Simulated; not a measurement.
# A convergence test on Bi2Se3 (Paraguanajuatite): k mesh of the density

How far can the k mesh of the density be lowered for the gap of Bi2Se3 (Paraguanajuatite)?

Method: DFT, PBE, plane waves, PAW.

**1. The starting structure**

It takes space group R-3m (No. 166, trigonal). The conventional cell has a = 4.143 Å, b = 4.143 Å, c = 28.636 Å, α = 90.00°, β = 90.00°, γ = 120.00°. Bi has 6 Se at 2.85 to 3.07 Å nearest. Nearest to Se lie 6 Bi at 3.07 Å. Nearest to Se lie 3 Bi at 2.85 Å. Farther neighbours and most contacts between anions are not listed.

As a file:

```cif
data_structure
_symmetry_space_group_name_H-M 'P 1'
_symmetry_Int_Tables_number 1
_cell_length_a 9.8405
_cell_length_b 9.8405
_cell_length_c 9.8405
_cell_angle_alpha 24.304
_cell_angle_beta 24.304
_cell_angle_gamma 24.304
_cell_volume 141.89
loop_
_atom_site_label
_atom_site_type_symbol
_atom_site_fract_x
_atom_site_fract_y
_atom_site_fract_z
_atom_site_occupancy
Bi1 Bi 0.40080 0.40080 0.40080 1
Bi2 Bi 0.59920 0.59920 0.59920 1
Se3 Se 0.00000 0.00000 0.00000 1
Se4 Se 0.21170 0.21170 0.21170 1
Se5 Se 0.78830 0.78830 0.78830 1
```

The cell and positions come from the Crystallography Open Database and are kept as given unless a step says otherwise. Spin-orbit coupling is left out unless a step names it. The default PAW set here is soft_2. Its files were made with PBE.

**2. k mesh of the density: 2×2×2**

Input file input.yaml:

```yaml
crystal:
  lattice:
    - [2.0715, 1.1959810826, 9.5453333333]
    - [-2.0715, 1.1959810826, 9.5453333333]
    - [0.0, -2.3919621653, 9.5453333333]
  atoms:
    - { symbol: Bi, position: [0.4008, 0.4008, 0.4008] }
    - { symbol: Bi, position: [0.5992, 0.5992, 0.5992] }
    - { symbol: Se, position: [0.0, 0.0, 0.0] }
    - { symbol: Se, position: [0.2117, 0.2117, 0.2117] }
    - { symbol: Se, position: [0.7883, 0.7883, 0.7883] }
kpoints:
  mp_grid: { grid: [2, 2, 2] }
  band_path:
    path:
      - [0.0, 0.0, 0.0]
      - [0.5, 0.5, 0.5]
      - [0.82286747, 0.17713253, 0.5]
      - [0.5, -0.17713253, 0.17713253]
      - [0.5, 0.0, 0.0]
      - [0.33856627, -0.33856627, 0.0]
      - [0.66143373, 0.0, 0.33856627]
      - [0.5, 0.0, 0.5]
    npoints: 1
hamiltonian:
  xc: pbe
scf:
  occupations: { method: fixed }
  n_extra_bands: 5
output:
  eigenvalues: true
  forces: true
  stress: true
```

Launch:

```
$ dft run input.yaml --threads 3 --pin off --max-ram 92160MiB --backend cuda --events-out ev --progress --plain --runs-dir out --devices 1 --max-vram 13GiB
```

Numbers of over 12 decimals in the logs are rounded to 6 here.

The program printed:

```text
basis.fft_grid_basis auto: the FFT boxes are laid along the combinations [[1, 0, -1], [0, 1, -1], [0, 0, 1]] of the cell's own vectors, 4.143, 4.143 and 9.840 Å long. The dense box has 30×30×72 points. Along the cell's own vectors, as sized, it would have 72×72×72, 5.76 times as many. Of the 12 symmetry operations that the crystal satisfies within crystal.symmetry.tolerance (time reversal apart; of a slab, those that [...]
scf.n_extra_bands = 5 over 39 filled bands (N_el = 78.0): the run solves 44 bands
GPUs: using 1 of 1 available (devices: 1).
Engine: dft, x86_64-unknown-linux-gnu
Pseudopotentials: kind: paw
Pseudopotential: Bi, paw, valence charge 15, recommended cutoff 420 eV (normal), Bi.paw
Pseudopotential: Se, paw, valence charge 16, recommended cutoff 420 eV (normal), Se.paw
Functional definition: PBE
  parameter kappa = 0.804
  parameter beta = 0.066725
  exchange = pbe_x(kappa = kappa, mu = beta*pi^2/3)
  correlation = pbe_c(beta = beta)
concurrent solve slots: 2 of 3 are kept, ahead of what memory takes: no pass of the eigensolver takes more rounds on 2
device memory: the entry about to start is reckoned to put 2.0 GiB on a device that reports 25.5 GiB free (of which the cap on the GPU budget leaves the run 13.0 GiB)
GPU FFT provider: cuFFT
GPU libraries: cuBLAS 13.8.2, cuFFT 12.4.0, cuSOLVER 12.3.4
Crystal: 5 atoms, lattice volume = 141.890 Å³
Basis set: ecut = 420 eV, 2743 PW (Γ), FFT grids on a1−a3, a2−a3, a3, exchange–correlation on 60×60×144 points (8 copies of the dense FFT grid, shifted against one another)
Bands: 44, of which v1, the nominal top of the filled ones, is band 39 counted from 1 (38 counted from 0)
Symmetry: 12 space group operations
Space group: R-3m (ITA 166), of the structure as read, at distance tolerance 5.2e-5 Å
k-points: 4 of 8
Non-local potential: Bi, projectors of the file, l = 0: 2, l = 1: 2, l = 2: 2, l = 3: 2
Non-local potential: Se, projectors of the file, l = 0: 2, l = 1: 2, l = 2: 3, l = 3: 1
PAW form: soft (Blöchl's): semilocal exchange-correlation on the pseudo side does not see the compensation charge
PAW one-centre angular grid: Bi, 590 points (default); XC on 64 Gauss nodes
PAW one-centre angular grid: Se, 590 points (default); XC on 64 Gauss nodes
Initial density: superposition of atomic densities (neutral atoms: chi_scale 0, normalization atom), corrected by the library's trained network
Initial wavefunctions: pseudopotential atomic-orbital guess
GPU buffer pool allocated for 64800 grid points (all kernels)
GPU transforms: local potential and band sums: pruned to the plane-wave sphere, on 27×27×72
Functional: x = pbe(κ = 0.804, μ = 0.219515), c = pbe(β = 0.066725)
SCF iter   1: F=—  HF=-41201.265226 eV  |F-HF|=—  |Δ(HF+E_count)|=         —  Δρ=4.11e-3  dr2=4.15e-2  ethr=1.77e-3  ⟨swp⟩=5.0  Hψ=571  notcnv=0  defer=10
preconditioner: auto → Resta (q_TF=auto, 2.469 Å⁻¹)  ε∞=5.1  [insulator: Δε(μ)=0.207 eV  Ē_g=8.162 eV  n_scr=36 (ndim 8)  ℏωp=16.5 eV  f_vac=0.033  ε∞_Penn≈5.1]
SCF iter   2: F=—  HF=-41201.256225 eV  |F-HF|=—  |Δ(HF+E_count)|=   9.00e-3  Δρ=1.86e-3  dr2=8.65e-3  ethr=5.32e-5  ⟨swp⟩=2.8  Hψ=315  notcnv=0  defer=10
SCF iter   3: F=—  HF=-41201.255056 eV  |F-HF|=—  |Δ(HF+E_count)|=   1.17e-3  Δρ=9.56e-4  dr2=2.28e-3  ethr=1.11e-5  ⟨swp⟩=2.0  Hψ=273  notcnv=0  defer=10
SCF iter   4: F=—  HF=-41201.255086 eV  |F-HF|=—  |Δ(HF+E_count)|=   2.98e-5  Δρ=2.81e-4  dr2=2.00e-4  ethr=2.92e-6  ⟨swp⟩=2.0  Hψ=232  notcnv=0  defer=10
SCF iter   5: F=—  HF=-41201.255148 eV  |F-HF|=—  |Δ(HF+E_count)|=   6.28e-5  Δρ=1.18e-4  dr2=4.18e-5  ethr=2.57e-7  ⟨swp⟩=2.0  Hψ=288  notcnv=0  defer=5
SCF iter   6: F=—  HF=-41201.255417 eV  |F-HF|=—  |Δ(HF+E_count)|=   2.68e-4  Δρ=4.60e-5  dr2=3.33e-6  ethr=5.36e-8  ⟨swp⟩=2.0  Hψ=288  notcnv=0  defer=4
SCF iter   7: F=—  HF=-41201.255423 eV  |F-HF|=—  |Δ(HF+E_count)|=   6.45e-6  Δρ=1.34e-5  dr2=2.64e-7  ethr=4.27e-9  ⟨swp⟩=2.5  Hψ=316  notcnv=0  defer=4
SCF iter   8: F=-41201.255423 eV  HF=-41201.255423 eV  |F-HF|=6.84e-8  |Δ(HF+E_count)|=   2.92e-7  Δρ=4.41e-6  dr2=2.35e-8  ethr=1.28e-10  ⟨swp⟩=11.2  Hψ=868  notcnv=0
SCF 1 converged in 8 iterations: F = -41201.255423 eV  dr2 = 2.35e-8
[...]
device memory: the entry about to start is reckoned to put 2.1 GiB on a device that reports 29.1 GiB free (of which the cap on the GPU budget leaves the run 13.0 GiB)
NSCF: frozen V_eff on 8 k-points
SCF converged after 8 iterations
Free energy (F): -41201.255423 eV
Harris-Foulkes:  -41201.255423 eV  (|F-HF|=6.84e-8)
Internal energy: -41201.255423 eV  (E = F + TS)
E sigma→0 (E₀):  -41201.255423 eV
Fermi energy:    9.150721 eV
--- Per-component energies (eV) ---
  E_band       = -1331.574147
  E_kinetic    = 960.453832
  E_local      = -10365.821002  (includes V_loc(G=0)·N_el)
  E_nonlocal   = -663.557161
  E_hartree    = 4618.458295
  E_xc         = -617.685670
  E_vxc        = -585.736014  (∫ρ·V_xc dr)
  E_paw        = -27058.724493  (= ΣΔE_a)
  E_vpaw       = 86.176409  (= ΣTr[D̂ρ^β])
  E_aug_tail   = -0.002644  (compensation charges beyond the density's cutoff)
  E_ewald      = -8074.376580
  E_smearing   = -0.000000  (= −TS)
  E_closure    = 0.000000  (closes the sum)
  Σ components = -41201.255423   (vs F -41201.255423, Δ=0.00e0)
--- Forces (eV/Å), atoms counted from 1 ---
  atom   1  Bi     0.00000000    -0.00000000     0.16140008
  atom   2  Bi     0.00000000     0.00000000    -0.16140008
  atom   3  Se     0.00000000     0.00000000    -0.00000000
  atom   4  Se    -0.00000000    -0.00000000     0.47102474
  atom   5  Se    -0.00000000     0.00000000    -0.47102474
  max |Σ_I F_I| component: 9.25e-18 eV/Å
--- Stress (GPa, compression-positive) ---
        6.855074       0.000000       0.000000
        0.000000       6.855074       0.000000
        0.000000       0.000000      -0.114541
  P = ⅓ Tr σ = 4.5319 GPa (45.319 kbar)
--- Band table (eV) ---
  k-point 0: bands = [... 35 lower, 7.2889, 7.9420, 7.9420, 9.1507, 9.3203, 10.4858, 10.4858, 11.2301, ... 1 higher]
  k-point 1: bands = [... 35 lower, 6.1307, 6.9812, 7.9171, 8.5840, 9.9539, 11.0168, 12.0925, 12.2720, ... 1 higher]
  k-point 2: bands = [... 35 lower, 7.2241, 7.2521, 7.5033, 8.1402, 10.4704, 11.0606, 11.6977, 12.1012, ... 1 higher]
  k-point 3: bands = [... 35 lower, 7.5985, 7.7622, 7.7622, 8.6601, 9.7790, 10.8003, 10.8003, 11.1466, ... 1 higher]
```

Wall time 9.2 s (1 × NVIDIA H100 80GB HBM3 (shared by 6 runs) with 3 threads of AMD EPYC 7R13 (Zen 3), shared host); peak memory 0.95 GiB.

In the SCF lines HF is the Harris–Foulkes energy and dr2 the Hartree energy of the density residual, in eV; the loop may stop once dr2 is under the threshold and the program's other checks hold. Hψ counts applications of the Hamiltonian.

This step gave:

```yaml
pressure: 4.532 GPa
gap: 0.1696 eV
valence_top_at: Γ
conduction_bottom_at: Γ
least_direct_gap: 0.1696 eV
```

The gap is direct, at Γ.

**3. k mesh of the density: 4×4×4**

Changes to input.yaml since step 2:

```diff
@@ -12,3 +12,3 @@
 kpoints:
-  mp_grid: { grid: [2, 2, 2] }
+  mp_grid: { grid: [4, 4, 4] }
   band_path:
```

The program printed:

```text
[...]
GPUs: using 1 of 1 available (devices: 1).
[...]
GPU FFT provider: cuFFT
GPU libraries: cuBLAS 13.8.2, cuFFT 12.4.0, cuSOLVER 12.3.4
Crystal: 5 atoms, lattice volume = 141.890 Å³
Basis set: ecut = 420 eV, 2743 PW (Γ), FFT grids on a1−a3, a2−a3, a3, exchange–correlation on 60×60×144 points (8 copies of the dense FFT grid, shifted against one another)
[...]
k-point 0: bands = [... 35 lower, 7.2028, 7.8651, 7.8651, 9.0726, 9.3009, 10.4736, 10.4736, 11.2056, ... 1 higher]
  k-point 1: bands = [... 35 lower, 7.2331, 7.8273, 7.9196, 8.5492, 10.2827, 11.0282, 11.2617, 11.8459, ... 1 higher]
  k-point 2: bands = [... 35 lower, 6.0778, 6.9260, 7.8393, 8.5170, 9.9204, 11.0006, 12.0416, 12.2264, ... 1 higher]
  k-point 12: bands = [... 35 lower, 7.5375, 7.6981, 7.6981, 8.6222, 9.7111, 10.7810, 10.7810, 11.1386, ... 1 higher]
[key lines of the parts left out:]
SCF converged after 7 iterations
Free energy (F): -41202.229231 eV
Fermi energy:    9.072616 eV
P = ⅓ Tr σ = 2.4191 GPa (24.191 kbar)
```

Run time: 11 s. Hardware: 1 × NVIDIA H100 80GB HBM3 (shared by 6 runs) with 3 threads; peak memory 0.93 GiB.

Numbers from this step:

```
pressure             : 2.419 GPa
gap                  : 0.2283 eV
valence top at       : Γ
conduction bottom at : Γ
least direct gap     : 0.2283 eV
```

The gap is 0.228 eV, +0.059 eV from the run before at this level.

**4. k mesh of the density: 6×6×6 (the default)**

input.yaml, the sections that differ from step 3:

```yaml
kpoints:
  mp_grid: { grid: [6, 6, 6] }
  band_path:
    path:
      - [[0.0, 0.0, 0.0], [0.5, 0.5, 0.5], [0.82286747, 0.17713253, 0.5]]
      - [[0.5, -0.17713253, 0.17713253], [0.5, 0.0, 0.0], [0.0, 0.0, 0.0], [0.33856627, -0.33856627, 0.0]]
      - [[0.66143373, 0.0, 0.33856627], [0.5, 0.0, 0.5], [0.0, 0.0, 0.0]]
    npoints: 10
scf:
  occupations: { method: fermi_dirac, width: 0.02 }
  n_extra_bands: 5
output:
  eigenvalues: true
  forces: true
  stress: true
  write_density: true
  write_potential: true
  elf: true
  volumetric_format: npy
# crystal, hamiltonian: as in step 3
```

The program printed:

```text
[...]
GPUs: using 1 of 1 available (devices: 1).
[...]
GPU FFT provider: cuFFT
GPU libraries: cuBLAS 13.8.2, cuFFT 12.4.0, cuSOLVER 12.3.4
Crystal: 5 atoms, lattice volume = 141.890 Å³
Basis set: ecut = 420 eV, 2743 PW (Γ), FFT grids on a1−a2, a2, −a2+a3, exchange–correlation on 60×144×60 points (8 copies of the dense FFT grid, shifted against one another)
[...]
k-point 0: bands = [... 35 lower, 7.2058, 7.8639, 7.8639, 9.0773, 9.2978, 10.4746, 10.4746, 11.2059, ... 1 higher]
  k-point 1: bands = [... 35 lower, 7.7644, 7.7820, 7.9868, 8.3989, 10.4344, 10.8545, 11.1553, 11.2793, ... 1 higher]
  k-point 2: bands = [... 35 lower, 6.6721, 7.6133, 7.8444, 8.5138, 10.1080, 11.1525, 11.4323, 12.1230, ... 1 higher]
  k-point 31: bands = [... 35 lower, 7.5400, 7.6952, 7.6952, 8.6247, 9.7108, 10.7820, 10.7820, 11.1387, ... 1 higher]
[key lines of the parts left out:]
SCF converged after 7 iterations
Free energy (F): -41202.214673 eV
Fermi energy:    9.187559 eV
P = ⅓ Tr σ = 2.5248 GPa (25.248 kbar)
```

The job ended after 18 s (1 × NVIDIA H100 80GB HBM3 (shared by 6 runs) with 3 threads; peak memory 1 GiB; 18 s of CPU time).

This step gave:

```
pressure             : 2.525 GPa
gap                  : 0.2205 eV
valence top at       : Γ
conduction bottom at : Γ
least direct gap     : 0.2205 eV
```

The gap is 0.220 eV, −0.008 eV from the run before at this level.

**5. k mesh of the density: 10×10×10**

input.yaml, the sections that differ from step 4:

```yaml
kpoints:
  mp_grid: { grid: [10, 10, 10] }
  band_path:
    path:
      - [0.0, 0.0, 0.0]
      - [0.5, 0.5, 0.5]
      - [0.82286747, 0.17713253, 0.5]
      - [0.5, -0.17713253, 0.17713253]
      - [0.5, 0.0, 0.0]
      - [0.33856627, -0.33856627, 0.0]
      - [0.66143373, 0.0, 0.33856627]
      - [0.5, 0.0, 0.5]
    npoints: 1
scf:
  occupations: { method: fixed }
  n_extra_bands: 5
# crystal, hamiltonian, output: as in step 4
```

The program printed:

```text
[...]
GPUs: using 1 of 1 available (devices: 1).
[...]
GPU FFT provider: cuFFT
GPU libraries: cuBLAS 13.8.2, cuFFT 12.4.0, cuSOLVER 12.3.4
Crystal: 5 atoms, lattice volume = 141.890 Å³
Basis set: ecut = 420 eV, 2743 PW (Γ), FFT grids on a1−a2, a2, −a2+a3, exchange–correlation on 60×144×60 points (8 copies of the dense FFT grid, shifted against one another)
[...]
k-point 0: bands = [... 35 lower, 7.2088, 7.8626, 7.8626, 9.0828, 9.2965, 10.4749, 10.4749, 11.2053, ... 1 higher]
  k-point 1: bands = [... 35 lower, 7.6279, 7.7301, 7.9476, 8.5454, 10.0034, 10.7536, 10.8012, 11.3552, ... 1 higher]
  k-point 2: bands = [... 35 lower, 7.6105, 7.7923, 7.9493, 8.5049, 10.4311, 10.8570, 11.2525, 11.5136, ... 1 higher]
  k-point 115: bands = [... 35 lower, 7.5416, 7.6922, 7.6922, 8.6267, 9.7140, 10.7823, 10.7823, 11.1368, ... 1 higher]
[key lines of the parts left out:]
SCF converged after 7 iterations
Free energy (F): -41202.213355 eV
Fermi energy:    9.082834 eV
P = ⅓ Tr σ = 2.5503 GPa (25.503 kbar)
```

It took 24 s on 1 × NVIDIA H100 80GB HBM3 (shared by 6 runs) with 3 threads; peak memory 1.2 GiB.

This step gave:

```yaml
pressure: 2.550 GPa
gap: 0.2137 eV
valence_top_at: Γ
conduction_bottom_at: Γ
least_direct_gap: 0.2137 eV
```

The gap is 0.214 eV, −0.007 eV from the run before at this level.

**6. The series**

Differences are against the last row; a negative gap means that bands overlap, and a run with a band path holds that path's time. Times are wall times on 1 × NVIDIA H100 80GB HBM3 (shared by 6 runs) with 3 threads of AMD EPYC 7R13 (Zen 3), shared host, good to a factor of about two.

| k mesh of the density | gap (eV) | direct gap (eV) | gap error (eV) | energy error (meV/atom) | irreducible k | time |
| --- | --- | --- | --- | --- | --- | --- |
| 2×2×2 | 0.170 | 0.170 | −0.044 | +191.6 | 4 | 9.2 s |
| 4×4×4 | 0.228 | 0.228 | +0.015 | −3.2 | 13 | 11 s |
| 6×6×6 | 0.220 | 0.220 | +0.007 | −0.3 | 32 | 18 s |
| 10×10×10 | 0.214 | 0.214 | +0.000 | +0.0 | 116 | 24 s |

**7. What came out**

| Property | Result |
| --- | --- |
| 2×2×2 | 0.170 eV |
| 4×4×4 | 0.228 eV |
| 6×6×6 | 0.220 eV |
| 10×10×10 | 0.214 eV |

**Reading.** The gap holds to 0.02 eV from 4×4×4 on. At 2×2×2 the gap is off by −0.044 eV and the energy by +192 meV/atom. The gap is read over the mesh and added points near the edges, so meshes differ mainly through the density and, for a hybrid, the exchange operator.

[Paths, hosts, dates, memory and timing lines, banners, echoed tables and standing remarks are left out of the program output.]

[Logs are printed without paths, hosts, clocks, repeated set-up lines and the standing remarks that a program may print on its own settings, such as how far it seeks lower states.]

[Runs of the session that timed out or met a known fault of the program may be left out.]

[Cells called generated may have been cut or substituted from an entry of the Crystallography Open Database or the Materials Project.]

[Hosts, paths, dates, database ids (printed as entryN), source tags and the programs' standing remarks are cut or masked in the printed files.]
